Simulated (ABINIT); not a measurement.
# GaS (P6_3/mmc): G0W0 with and without spin-orbit coupling

Aim: spinor G0W0 for GaS (P6_3/mmc) beside the scalar-relativistic result.

Calculated with ABINIT 10.8.3; PBE and many-body steps on it, plane waves.

**What was measured.**

- Gap 3.05 eV: direct gap; 77 K; bulk crystal (earlier work) (quoted in “Vapor-liquid-solid growth of highly-mismatched semiconductor nanowires with high-fidelity van der Waals layer stacking”, 2022, arxiv:2211.03366).

- Gap 2.52 eV: optical gap from photocurrent edge; photoconductivity spectroscopy; bulk crystal (thick flake, 300-350 nm, on Au electrodes) (“Growth and Liquid-Phase Exfoliation of GaSe1−xSx Crystals”, 2022, pmc:9605154).

- Gap 2.58 eV: gap from photoconductivity onset (indirect); photoconductivity spectroscopy; 300 K; bulk crystal (layered crystal grown by chemical vapour transport with I2) (“Photoelectric Properties of GaS1−xSex (0 ≤ x ≤ 1) Layered Crystals”, 2024, pmc:11054839).

### 1. Starting point

Symmetry: P6_3/mmc, No. 194, hexagonal system. The conventional cell has a = 3.585 Å, b = 3.585 Å, c = 15.500 Å, α = 90.00°, β = 90.00°, γ = 120.00°. Nearest to Ga lie 3 S at 2.34 Å and 1 Ga at 2.48 Å. Nearest to S lie 3 Ga at 2.34 Å. Farther neighbours and most contacts between anions are not listed.

The cell and positions come from the Crystallography Open Database and are kept as given unless a step says otherwise.

### 2. Empty states on the mesh, 3×3×1 mesh, 146 bands

This step: ABINIT 10.8.3; DFT, PBE, plane waves, norm-conserving pseudopotentials.

The sums over transitions need many empty states on a uniform mesh; this step solves for them.

run.abi

```
acell 3*1.0 Angstrom
rprim 
  3.585000000019 -0.000000000004 0.000000000000
  -1.792500000006 3.104701072586 0.000000000000
  0.000000000000 0.000000000000 15.500000000000
ntypat 2
znucl 31 16
natom 8
typat 1 1 1 1 2 2 2 2
xred 
  0.333333333333 0.666666666667 0.170000000000
  0.666666666667 0.333333333333 0.670000000000
  0.333333333333 0.666666666667 0.330000000000
  0.666666666667 0.333333333333 0.830000000000
  0.333333333333 0.666666666667 0.600000000000
  0.666666666667 0.333333333333 0.100000000000
  0.333333333333 0.666666666667 0.900000000000
  0.666666666667 0.333333333333 0.400000000000
pp_dirpath "pseudos"
pseudos "Ga.upf, S.upf"
ecut 45
ngkpt 3 3 1
nshiftk 1
shiftk 0 0 0
kptopt 1
chksymbreak 0
iscf -2
irdden 1
istwfk *1
nband 146
nbdbuf 12
tolwfr 1e-09
nstep 60
prtvol 0
indata_prefix "in"
outdata_prefix "out"
tmpdata_prefix "tmp"
```

Run with:

```sh
OMP_NUM_THREADS=2 mpirun -n 3 abinit run.abi > log
```

Numbers of over 12 decimals in the logs are rounded to 6 here.

Log:

```text
.Version 10.8.3 of ABINIT. v10.8.2 released Aug 2026.

 Symmetries : space group P6_3/m m c (#194); Bravais hP (primitive hexag.)
[... echo of the input left out ...]
== DATASET  1 ==================================================================
-   mpi_nproc: 3, omp_nthreads: 2 (-1 if OMP is not activated)

--- !DatasetInfo
iteration_state: {dtset: 1, }
dimensions: {natom: 8, nkpt: 3, mband: 146, nsppol: 1, nspinor: 1, nspden: 1, mpw: 16842, }
cutoff_energies: {ecut:  45.0, pawecutdg:  -1.0, }
[...]
1.20024    1.25701    1.25701    1.27149    1.27149    1.27283    1.27283    1.28868
   1.28868    1.29203    1.30140    1.31993    1.34559    1.34561    1.35857    1.35863
   1.36813    1.36939
 prteigrs : prtvol=0 or 1, do not print more k-points.

== END DATASET(S) ==============================================================
================================================================================

 -outvars: echo values of variables after computation  --------
            nband         146
             nkpt           3
          spgroup         194
 [... the other variables as echoed above ...]

 Calculation completed.
```

It took 2.3 min on 3 MPI ranks of Intel Xeon 6975P-C (Granite Rapids), shared host; peak memory 0.44 GiB.

This step gave:

- gap: 1.643 eV
- k of the valence top: 0, 0, 0
- k of the conduction bottom: 0, 0, 0
- least direct gap: 1.643 eV
- k points computed: 3
- lowest point of the top converged band, above the valence top: 28.63 eV

On this mesh the gap is 1.643 eV.

The density comes from a self-consistent run that is not shown.

### 3. Screening, 3×3×1 mesh, 134 bands, screening to 95.2 eV

The RPA dielectric matrix is built and inverted for each q.

This step: RPA screening on PBE, plane waves, norm-conserving pseudopotentials.

run.abi, as its differences from that of step 2:

```diff
@@ -26,10 +26,11 @@
 chksymbreak 0
-iscf -2
-irdden 1
 istwfk *1
-nband 146
-nbdbuf 12
-tolwfr 1e-09
-nstep 60
-prtvol 0
+occopt 1
+irdwfk 1
+optdriver 3
+nband 134
+ecuteps 3.5
+inclvkb 0
+awtr 1
+symchi 1
 indata_prefix "in"
```

Run with:

```sh
OMP_NUM_THREADS=1 mpirun -n 8 abinit run.abi > log
```

Log:

```text
.Version 10.8.3 of ABINIT. v10.8.2 released Aug 2026.

 Symmetries : space group P6_3/m m c (#194); Bravais hP (primitive hexag.)
[... echo of the input left out ...]
== DATASET  1 ==================================================================
-   mpi_nproc: 8, omp_nthreads: 1 (-1 if OMP is not activated)

--- !DatasetInfo
iteration_state: {dtset: 1, }
dimensions: {natom: 8, nkpt: 3, mband: 134, nsppol: 1, nspinor: 1, nspden: 1, mpw: 16842, }
cutoff_energies: {ecut:  45.0, pawecutdg:  -1.0, }
electrons: {nelect:   1.08000000E+02, charge:   0.00000000E+00, occopt:   1.00000000E+00, tsmear:   1.00000000E-02, }

 SCREENING: Calculation of the susceptibility and dielectric matrices

 Based on a program developped by R.W. Godby, V. Olevano, G. Onida, and L. Reining.
 Incorporated in ABINIT by V. Olevano, G.-M. Rignanese, and M. Torrent.
.Using double precision arithmetic ; gwpc =  8

[... cell and pseudopotentials left out ...]
--------------------------------------------------------------------------------

 ==== K-mesh for the wavefunctions ====
 Number of points in the irreducible wedge :     3
[... list of points left out ...]
 Together with 24 symmetry operations and time-reversal symmetry
 yields     9 points in the full Brillouin Zone.

 ==== Q-mesh for the screening function ====
 Number of points in the irreducible wedge :     3
[... list of points left out ...]
 Together with 24 symmetry operations and time-reversal symmetry
 yields     9 points in the full Brillouin Zone.

 setmesh: FFT mesh size selected  =    24x   24x  120
          total number of points  =        69120

 vcoul_init : cutoff-mode = AUXILIARY_FUNCTION
 q-points for optical limit:   1
     1)      0.000010    0.000020    0.000030

- screening: taking advantage of time-reversal symmetry
- Maximum band index for partially occupied states nbvw = 54
- Remaining bands to be divided among processors   nbcw = 80
- Number of bands treated by each node ~10

 Number of electrons calculated from density =  108.0000; Expected =  108.0000
 average of density, n =  0.092766
 r_s =    1.3704
 omega_plasma =   29.3798 [eV]

 calculating chi0 at frequencies [eV] :
  1    0.000000E+00    0.000000E+00
  2    0.000000E+00    2.937980E+01

--------------------------------------------------------------------------------
  q-point number  1        q = ( 0.000000, 0.000000, 0.000000) [r.l.u.]
--------------------------------------------------------------------------------
[... chi0 elements left out ...]
 For q-point:  0.000010 0.000020 0.000030
  dielectric constant =  11.4129
  dielectric constant without local fields =  13.1948

  Average fulfillment of the sum rule on Im[epsilon] for q-point    1 :     30.29  [%]
[... wings left out ...]
  q-point number  2        q = ( 0.333333, 0.000000, 0.000000) [r.l.u.]
--------------------------------------------------------------------------------
[... chi0 elements left out ...]
  Average fulfillment of the sum rule on Im[epsilon] for q-point    2 :     27.84  [%]

 [... 1 further q-points ...]
```

Run time: 26 s. Hardware: 8 MPI ranks; peak memory 2.9 GiB; 3.5 min of CPU time.

This step gave:

| Property | Result |
| --- | --- |
| ε∞ with local fields, on this mesh, along the program's q direction | 11.41 |
| the same without local fields | 13.19 |
| plasma frequency | 29.38 eV |
| plane waves in the screening matrix | 355 |

Local fields lower ε∞ by 14 %. On a Γ-centred mesh this coarse the value itself is usually too large, while a short band sum pulls it down.

### 4. Scalar-relativistic

The self-energy is evaluated for the states that the input lists, and the levels follow from it, in one-shot runs by the linearised quasiparticle equation.

This step: G0W0 on PBE, plane waves, norm-conserving pseudopotentials.

run.abi, as its differences from that of step 3:

```diff
@@ -29,8 +29,15 @@
 irdwfk 1
-optdriver 3
+optdriver 4
 nband 134
+gwcalctyp 0
+ecutsigx 45
+symsigma 1
+nkptgw 1
+kptgw 
+  0.0000000000 0.0000000000 0.0000000000
+bdgw 
+  52 56
 ecuteps 3.5
-inclvkb 0
-awtr 1
-symchi 1
+irdscr 1
+ppmodel 1
 indata_prefix "in"
```

Log:

```text
.Version 10.8.3 of ABINIT. v10.8.2 released Aug 2026.

 Symmetries : space group P6_3/m m c (#194); Bravais hP (primitive hexag.)
[... echo of the input left out ...]
== DATASET  1 ==================================================================
-   mpi_nproc: 8, omp_nthreads: 1 (-1 if OMP is not activated)

--- !DatasetInfo
iteration_state: {dtset: 1, }
dimensions: {natom: 8, nkpt: 3, mband: 134, nsppol: 1, nspinor: 1, nspden: 1, mpw: 16842, }
cutoff_energies: {ecut:  45.0, pawecutdg:  -1.0, }
electrons: {nelect:   1.08000000E+02, charge:   0.00000000E+00, occopt:   1.00000000E+00, tsmear:   1.00000000E-02, }

 SIGMA: Calculation of the GW corrections

 Based on a program developped by R.W. Godby, V. Olevano, G. Onida, and L. Reining.
 Incorporated in ABINIT by V. Olevano, G.-M. Rignanese, and M. Torrent.
.Using double precision arithmetic ; gwpc =  8

[... cell and pseudopotentials left out ...]
--------------------------------------------------------------------------------

 ==== K-mesh for the wavefunctions ====
 Number of points in the irreducible wedge :     3
[... list of points left out ...]
 Together with 24 symmetry operations and time-reversal symmetry
 yields     9 points in the full Brillouin Zone.

 ==== Q-mesh for screening function ====
 Number of points in the irreducible wedge :     3
[... list of points left out ...]
 Together with 24 symmetry operations and time-reversal symmetry
 yields     9 points in the full Brillouin Zone.

 vcoul_init : cutoff-mode = AUXILIARY_FUNCTION
 q-points for optical limit:   1
     1)      0.000010    0.000020    0.000030
 setmesh: FFT mesh size selected  =    36x   36x  180
          total number of points  =       233280

 Number of electrons calculated from density =  108.0000; Expected =  108.0000
 average of density, n =  0.092766
 r_s =    1.3704
 omega_plasma =   29.3798 [eV]

 === KS Band Gaps ===
  >>>> For spin  1
   Minimum direct gap =   1.6429 [eV], located at k-point      :   0.0000  0.0000  0.0000
   Fundamental gap    =   1.6429 [eV], Top of valence bands at :   0.0000  0.0000  0.0000
                                       Bottom of conduction at :   0.0000  0.0000  0.0000
 SIGMA fundamental parameters:
 PLASMON POLE MODEL  1
 number of plane-waves for SigmaX                16751
 number of plane-waves for SigmaC and W            355
 number of plane-waves for wavefunctions         16751
 number of bands                                   134
 number of independent spin polarizations            1
 number of spinorial components                      1
 number of k-points in IBZ                           3
 number of q-points in IBZ                           3
 number of symmetry operations                      24
 number of k-points in BZ                            9
 number of q-points in BZ                            9
 number of frequencies for dSigma/dE                 9
 frequency step for dSigma/dE [eV]                0.25
 number of omega for Sigma on real axis              0
 max omega for Sigma on real axis  [eV]           0.00
 zcut for avoiding poles [eV]                     0.10

 EPSILON^-1 parameters (SCR file):
 dimension of the eps^-1 matrix on file            355
 dimension of the eps^-1 matrix used               355
 number of plane-waves for wavefunctions         16751
 number of bands                                   134
 number of q-points in IBZ                           3
 number of frequencies                               2
 number of real frequencies                          1
 number of imag frequencies                          1

 matrix elements of self-energy operator (all in [eV])

 Perturbative Calculation

--- !SelfEnergy_ee
iteration_state: {dtset: 1, }
kpoint     : [   0.000,    0.000,    0.000, ]
spin       : 1
KS_gap     :    1.643
QP_gap     :    2.746
Delta_QP_KS:    1.104
data: !SigmaeeData |
     Band     E0 <VxcDFT>   SigX SigC(E0)      Z dSigC/dE  Sig(E)    E-E0       E
       52   3.104 -14.314 -17.624   2.965   0.782  -0.279 -14.584  -0.270   2.834
       53   3.104 -14.314 -17.624   2.965   0.782  -0.279 -14.584  -0.270   2.834
       54   4.529 -13.445 -15.735   2.067   0.790  -0.266 -13.621  -0.176   4.353
       55   6.172 -12.608  -8.033  -3.423   0.805  -0.242 -11.680   0.928   7.099
       56   6.873 -12.992  -8.246  -3.477   0.800  -0.250 -11.977   1.015   7.888

== END DATASET(S) ==============================================================
================================================================================

 -outvars: echo values of variables after computation  --------
           etotal      0.0000000000E+00
            nband         134
             nkpt           3
          spgroup         194
 [... the other variables as echoed above ...]

 Calculation completed.
```

It took 11 s on 8 MPI ranks; peak memory 2.4 GiB.

This step gave:

* G0W0 gap on the points computed: 2.746 eV
* starting gap on the mesh: 1.643 eV
* k of the valence top: 0, 0, 0
* k of the conduction bottom: 0, 0, 0
* Z at the valence top: 0.79
* Z at the conduction bottom: 0.805
* least direct G0W0 gap on the computed points: 2.746 eV

The gap on the mesh goes from 1.64 eV to 2.75 eV, a correction of +1.10 eV.

### 5. Empty states on the mesh, 3×3×1 mesh, 294 bands

This step: DFT, PBE with spin-orbit coupling, plane waves, norm-conserving pseudopotentials.

run.abi, as its differences from that of step 4:

```diff
@@ -21,2 +21,3 @@
 ecut 45
+nspinor 2
 ngkpt 3 3 1
@@ -26,18 +27,10 @@
 chksymbreak 0
+iscf -2
+irdden 1
 istwfk *1
-occopt 1
-irdwfk 1
-optdriver 4
-nband 134
-gwcalctyp 0
-ecutsigx 45
-symsigma 1
-nkptgw 1
-kptgw 
-  0.0000000000 0.0000000000 0.0000000000
-bdgw 
-  52 56
-ecuteps 3.5
-irdscr 1
-ppmodel 1
+nband 294
+nbdbuf 26
+tolwfr 1e-09
+nstep 60
+prtvol 0
 indata_prefix "in"
```

Run with:

```sh
OMP_NUM_THREADS=2 mpirun -n 3 abinit run.abi > log
```

Log:

```text
.Version 10.8.3 of ABINIT. v10.8.2 released Aug 2026.

 Symmetries : space group P6_3/m m c (#194); Bravais hP (primitive hexag.)
[... echo of the input left out ...]
== DATASET  1 ==================================================================
-   mpi_nproc: 3, omp_nthreads: 2 (-1 if OMP is not activated)

--- !DatasetInfo
iteration_state: {dtset: 1, }
dimensions: {natom: 8, nkpt: 3, mband: 294, nsppol: 1, nspinor: 2, nspden: 1, mpw: 16842, }
cutoff_energies: {ecut:  45.0, pawecutdg:  -1.0, }
[...]
1.29025    1.29025    1.29223    1.29223    1.30150    1.30150    1.31996    1.31996
   1.34493    1.34495    1.34651    1.34653    1.35744    1.35768    1.35979    1.36021
   1.36709    1.36783    1.36863    1.37025    1.37895    1.37998
 prteigrs : prtvol=0 or 1, do not print more k-points.

== END DATASET(S) ==============================================================
================================================================================

 -outvars: echo values of variables after computation  --------
            nband         294
             nkpt           3
          spgroup         194
 [... the other variables as echoed above ...]

 Calculation completed.
```

Wall time 17 min (3 MPI ranks); peak memory 0.95 GiB; 75 min of CPU time.

Numbers from this step:

- gap: 1.642 eV
- k of the valence top: 0, 0, 0
- k of the conduction bottom: 0, 0, 0
- least direct gap: 1.642 eV
- k points computed: 3
- lowest point of the top converged band, above the valence top: 28.62 eV

On this mesh the gap is 1.642 eV.

The density comes from a self-consistent run that is not shown, made with spin-orbit coupling and fully relativistic files.

### 6. Screening, 3×3×1 mesh, 268 bands, screening to 95.2 eV

This step: RPA screening on PBE with spin-orbit coupling, plane waves, norm-conserving pseudopotentials.

run.abi, as its differences from that of step 5:

```diff
@@ -27,10 +27,11 @@
 chksymbreak 0
-iscf -2
-irdden 1
 istwfk *1
-nband 294
-nbdbuf 26
-tolwfr 1e-09
-nstep 60
-prtvol 0
+occopt 1
+irdwfk 1
+optdriver 3
+nband 268
+ecuteps 3.5
+inclvkb 0
+awtr 1
+symchi 1
 indata_prefix "in"
@@ -38 +39,2 @@
 tmpdata_prefix "tmp"
+gwmem 10
```

Run with:

```sh
OMP_NUM_THREADS=1 mpirun -n 8 abinit run.abi > log
```

Log:

```text
.Version 10.8.3 of ABINIT. v10.8.2 released Aug 2026.

 Symmetries : space group P6_3/m m c (#194); Bravais hP (primitive hexag.)
[... echo of the input left out ...]
== DATASET  1 ==================================================================
-   mpi_nproc: 8, omp_nthreads: 1 (-1 if OMP is not activated)

--- !DatasetInfo
iteration_state: {dtset: 1, }
dimensions: {natom: 8, nkpt: 3, mband: 268, nsppol: 1, nspinor: 2, nspden: 1, mpw: 16842, }
cutoff_energies: {ecut:  45.0, pawecutdg:  -1.0, }
electrons: {nelect:   1.08000000E+02, charge:   0.00000000E+00, occopt:   1.00000000E+00, tsmear:   1.00000000E-02, }

 SCREENING: Calculation of the susceptibility and dielectric matrices

 Based on a program developped by R.W. Godby, V. Olevano, G. Onida, and L. Reining.
 Incorporated in ABINIT by V. Olevano, G.-M. Rignanese, and M. Torrent.
.Using double precision arithmetic ; gwpc =  8

[... cell and pseudopotentials left out ...]
--------------------------------------------------------------------------------

 ==== K-mesh for the wavefunctions ====
 Number of points in the irreducible wedge :     3
[... list of points left out ...]
 Together with 24 symmetry operations and time-reversal symmetry
 yields     9 points in the full Brillouin Zone.

 ==== Q-mesh for the screening function ====
 Number of points in the irreducible wedge :     3
[... list of points left out ...]
 Together with 24 symmetry operations and time-reversal symmetry
 yields     9 points in the full Brillouin Zone.

 setmesh: FFT mesh size selected  =    24x   24x  120
          total number of points  =        69120

 vcoul_init : cutoff-mode = AUXILIARY_FUNCTION
 q-points for optical limit:   1
     1)      0.000010    0.000020    0.000030

- screening: taking advantage of time-reversal symmetry
- Maximum band index for partially occupied states nbvw = 108
- Remaining bands to be divided among processors   nbcw = 160
- Number of bands treated by each node ~20

 Number of electrons calculated from density =  108.0000; Expected =  108.0000
 average of density, n =  0.092766
 r_s =    1.3704
 omega_plasma =   29.3798 [eV]

 calculating chi0 at frequencies [eV] :
  1    0.000000E+00    0.000000E+00
  2    0.000000E+00    2.937980E+01

--------------------------------------------------------------------------------
  q-point number  1        q = ( 0.000000, 0.000000, 0.000000) [r.l.u.]
--------------------------------------------------------------------------------
[... chi0 elements left out ...]
 For q-point:  0.000010 0.000020 0.000030
  dielectric constant =  11.4233
  dielectric constant without local fields =  13.2069

  Average fulfillment of the sum rule on Im[epsilon] for q-point    1 :     30.30  [%]
[... wings left out ...]
  q-point number  2        q = ( 0.333333, 0.000000, 0.000000) [r.l.u.]
--------------------------------------------------------------------------------
[... chi0 elements left out ...]
  Average fulfillment of the sum rule on Im[epsilon] for q-point    2 :     27.85  [%]

 [... 1 further q-points ...]
```

Wall time 4.1 min (8 MPI ranks); peak memory 2.6 GiB; 33 min of CPU time.

This step gave:

```
ε∞ with local fields, on this mesh, along the program's q direction : 11.42
the same without local fields                                       : 13.21
plasma frequency                                                    : 29.38 eV
plane waves in the screening matrix                                 : 355
```

(Part 1 of 2 ends here.)

[Paths, hosts, dates, memory and timing lines, banners, echoed tables and standing remarks are left out of the program output.]

[Logs are printed without paths, hosts, clocks, repeated set-up lines and the standing remarks that a program may print on its own settings, such as how far it seeks lower states.]

[Runs of the session that timed out or met a known fault of the program may be left out.]

[Hosts, paths, dates, database ids (printed as entryN), source tags and the programs' standing remarks are cut or masked in the printed files.]

[G0W0 gaps are taken among the corrected bands and points alone; a level outside them can change the order at an edge.]

[Where the unnamed code stands beside ABINIT at settings called matched, ABINIT's density can come from a denser mesh and the files from another edition; pairs whose starting gaps differed by over 0.03 eV were left out, so agreement reads better than it is.]
